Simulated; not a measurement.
# Rb2MnF5: which magnetic order is lowest, part 2 of 2

Wanted: the moments of Rb2MnF5 and the energy of each order that was tried.

Plane-wave spin-polarised DFT; first run at LDA; each input names its own settings.

So far, largest site moment (μB): step 2 (start 1: ferro +) 3.15; step 3 (order 2, typed as antiferro q=(0,1/2,1/2) +−) 3.10; step 4 (order 3, typed as antiferro q=(0,1/2,0) +−) 3.15.

In doubt: couplings from runs with rigid moments are approximate, which bears on exchange couplings and what follows from them.

### 5. Order 4, typed as antiferro q=(1/2,1/2,1/2) +−

Level of this step: LDA; plane-wave spin-polarised DFT, collinear, default PAW files, self-consistent single point.

The cell is doubled to 16 atoms to hold this order.

This run holds the same structure in another cell (a 5.985 → 11.971 Å, b 11.971 → 8.465 Å, c 4.164 → 7.291 Å, α 90.0 → 54.5°, β 90.0 → 34.8°, γ 90.0 → 45.0°).

Contents of input.yaml:

```yaml
crystal:
  lattice:
    - [11.97092872, 0.0, 0.0]
    - [5.98546436, 5.98546436, 0.0]
    - [5.98546436, 0.0, 4.16371982]
  atoms:
    - { symbol: Rb, position: [0.5, 0.5, 0.5] }
    - { symbol: Rb, position: [0.0, 0.5, 0.5] }
    - { symbol: Rb, position: [0.0, 0.0, 0.5] }
    - { symbol: Rb, position: [0.5, 0.0, 0.5] }
    - { symbol: Mn, position: [0.0, 0.0, 0.0], spin: 4.5 }
    - { symbol: Mn, position: [0.5, 0.0, 0.0], spin: -4.5 }
    - { symbol: F, position: [0.75, 0.0, 0.5] }
    - { symbol: F, position: [0.25, 0.0, 0.5] }
    - { symbol: F, position: [0.0, 0.77948169, 0.0] }
    - { symbol: F, position: [0.5, 0.77948169, 0.0] }
    - { symbol: F, position: [0.72051831, 0.77948169, 0.0] }
    - { symbol: F, position: [0.22051831, 0.77948169, 0.0] }
    - { symbol: F, position: [0.0, 0.22051831, 0.0] }
    - { symbol: F, position: [0.5, 0.22051831, 0.0] }
    - { symbol: F, position: [0.27948169, 0.22051831, 0.0] }
    - { symbol: F, position: [0.77948169, 0.22051831, 0.0] }
magnetization:
  spin_polarized: true
kpoints:
  mp_grid: { grid: [5, 5, 10] }
hamiltonian:
  xc: lda
scf:
  occupations: { method: fermi_dirac, width: 0.02 }
  lower_state_search: "off"
checkpoint:
  write: ground.run
  compress: false
  write_wavefunctions: false
  write_every: 100000
```

Started as:

```console
$ dft run input.yaml --threads 4 --pin off --max-ram 8192MiB --backend cpu --events-out ev --progress --plain --runs-dir out
```

Numbers of over 12 decimals in the logs are rounded to 6 here.

The program printed:

```text
[...]
Crystal: 16 atoms, lattice volume = 298.337 Å³
Basis set: ecut = 420 eV, 5841 PW (Γ)
Bands: 89, of which v1, the nominal top of the filled ones, is band 68 counted from 1 (67 counted from 0)
Symmetry: 16 space group operations
[...]
k-points: 36 of 250
[...]
Starting moments: Σ|m| = 9 μB on 2 of 16 sites
[...]
Free energy (F): -28317.599985 eV
[...]
Internal energy: -28317.599985 eV  (E = F + TS)
E sigma→0 (E₀):  -28317.599985 eV
Fermi energy:    4.514475 eV
[...]
[key lines of the parts left out:]
SCF converged after 17 iterations
Magnetization: -0.0000 μB (68.0000 up, 68.0000 down)
```

Elapsed: 49 s, on 4 threads of Intel Xeon Platinum 8488C (Sapphire Rapids), shared host; peak memory 1.8 GiB.

The run ends antiferromagnetic, with moments up to 3.10 μB, 11.5 meV an atom below the first run in free energy.

### 6. Order 5, typed as antiferro q=(0,0,1/2) +−

The cell is doubled to 16 atoms to hold this order.

This run holds the same structure in another cell (a 11.971 → 5.985 Å, b 8.465 → 5.985 Å, c 7.291 → 8.327 Å, α 54.5 → 90.0°, β 34.8 → 90.0°, γ 45.0 → 90.0°).

Contents of input.yaml:

```yaml
crystal:
  lattice:
    - [5.98546436, 0.0, 0.0]
    - [0.0, 5.98546436, 0.0]
    - [0.0, 0.0, 8.32743964]
  atoms:
    - { symbol: Rb, position: [0.0, 0.5, 0.25] }
    - { symbol: Rb, position: [0.0, 0.5, 0.75] }
    - { symbol: Rb, position: [0.5, 0.0, 0.25] }
    - { symbol: Rb, position: [0.5, 0.0, 0.75] }
    - { symbol: Mn, position: [0.0, 0.0, 0.0], spin: 4.5 }
    - { symbol: Mn, position: [0.0, 0.0, 0.5], spin: -4.5 }
    - { symbol: F, position: [0.0, 0.0, 0.25] }
    - { symbol: F, position: [0.0, 0.0, 0.75] }
    - { symbol: F, position: [0.77948169, 0.77948169, 0.0] }
    - { symbol: F, position: [0.77948169, 0.77948169, 0.5] }
    - { symbol: F, position: [0.22051831, 0.77948169, 0.0] }
    - { symbol: F, position: [0.22051831, 0.77948169, 0.5] }
    - { symbol: F, position: [0.22051831, 0.22051831, 0.0] }
    - { symbol: F, position: [0.22051831, 0.22051831, 0.5] }
    - { symbol: F, position: [0.77948169, 0.22051831, 0.0] }
    - { symbol: F, position: [0.77948169, 0.22051831, 0.5] }
magnetization:
  spin_polarized: true
kpoints:
  mp_grid: { grid: [6, 6, 4] }
hamiltonian:
  xc: lda
scf:
  occupations: { method: fermi_dirac, width: 0.02 }
  lower_state_search: "off"
checkpoint:
  write: ground.run
  compress: false
  write_wavefunctions: false
  write_every: 100000
```

The program printed:

```text
[...]
Crystal: 16 atoms, lattice volume = 298.337 Å³
Basis set: ecut = 420 eV, 5807 PW (Γ)
Bands: 89, of which v1, the nominal top of the filled ones, is band 68 counted from 1 (67 counted from 0)
Symmetry: 16 space group operations
[...]
k-points: 30 of 144
[...]
Starting moments: Σ|m| = 9 μB on 2 of 16 sites
[...]
Free energy (F): -28317.599150 eV
[...]
Internal energy: -28317.599150 eV  (E = F + TS)
E sigma→0 (E₀):  -28317.599150 eV
Fermi energy:    4.483453 eV
[...]
[key lines of the parts left out:]
SCF converged after 16 iterations
Magnetization: 0.0000 μB (68.0000 up, 68.0000 down)
```

It took 17 s on 4 threads; peak memory 1.6 GiB.

The run ends antiferromagnetic, with moments up to 3.10 μB, 11.5 meV an atom below the first run in free energy.

### 7. The states side by side

Lowest of the starts tried; no proof of the ground state. Ranking, by row:

```tsv
typed order	final state	order kept	energy over the lowest (meV an atom)	energy (meV a magnetic atom)	largest moment (μB)	net moment (μB a cell)	atoms
antiferro q=(1/2,1/2,1/2) +-	antiferromagnetic	yes	0	0	3.096	0	16
antiferro q=(0,1/2,1/2) +-	antiferromagnetic	yes	0.026	0.208	3.096	0	16
antiferro q=(0,0,1/2) +-	antiferromagnetic	yes	0.052	0.417	3.096	0	16
ferro +	ferromagnetic	yes	11.54	92.36	3.152	4	8
antiferro q=(0,1/2,0) +-	antiferromagnetic	yes	11.72	93.73	3.152	0	16
```

### 8. Against a Heisenberg model

Couplings from a run on the lowest state (rigid moments), the nearest shells, then any above a tenth of the largest J:

```tsv
pair	distance (Å)	mean J (meV)	range within the shell (meV)
Mn–Mn	4.16	-20.3	0
Mn–Mn	5.99	-0.0531	0
Mn–Mn	7.29	6.2e-4	0
Mn–Mn	8.33	1.02	0
Mn–Mn	8.46	8.1e-4	0
Mn–Mn	9.43	-7.0e-5	0
Mn–Mn	10.26	-3.9e-4	0
```

With E = −Σ J e·e over ordered pairs, summed pair by pair out to 11.87 Å, the orders cost (meV a magnetic atom):

```tsv
typed order	self-consistent	from the couplings
antiferro q=(1/2,1/2,1/2) +-	0.0	0.0
antiferro q=(0,1/2,1/2) +-	0.2	0.2
antiferro q=(0,0,1/2) +-	0.4	0.4
ferro +	92.4	81.7
antiferro q=(0,1/2,0) +-	93.7	81.5
```

### 9. Results

| Item | Value |
| --- | --- |
| lowest state found | antiferromagnetic (typed antiferro q=(1/2,1/2,1/2) +−) |
| largest site moment in that state | 3.10 μB |
| net moment a cell in that state | 0 μB |
| next state | antiferromagnetic, 0.208 meV a magnetic atom higher |

In words: Of the runs that finished, the antiferromagnetic state from the start «antiferro q=(1/2,1/2,1/2) +−» lies lowest, with moments up to 3.10 μB, 0.21 meV a magnetic atom below the next, another antiferromagnetic state. The two lowest states lie so close that the mesh, the functional or spin–orbit coupling could swap them. The moments on Mn change by no more than 2 % between the orders, so they keep their size. The couplings rank the orders otherwise than the self-consistent runs; why was not tested.

What this leaves open: The k meshes of the cells are not all equivalent, which blurs small differences. Only free energies at a smearing of 0.02 eV are compared; with states at the Fermi level the differences shift at zero width. Only 5 distinct collinear end states were compared; further patterns, canted and longer-period orders are not in the ranking. The cell is a computed entry of a database, at its computed volume; whether it is the phase that this substance takes at low temperature was not checked, so the results belong to this structure alone. The program's own search for lower states was off in the run that this rests on.

[Logs and program files are shortened in this print: banners, set-up blocks, solver, clock and traceback lines can be left out without a mark of their own.]

[Logs are printed without paths, hosts, clocks, repeated set-up lines and the standing remarks that a program may print on its own settings, such as how far it seeks lower states.]

[Hosts, paths, dates, database ids (printed as entryN), source tags and the programs' standing remarks are cut or masked in the printed files.]

[Where a cell is said to come from a database of computed structures, the database is the Materials Project.]
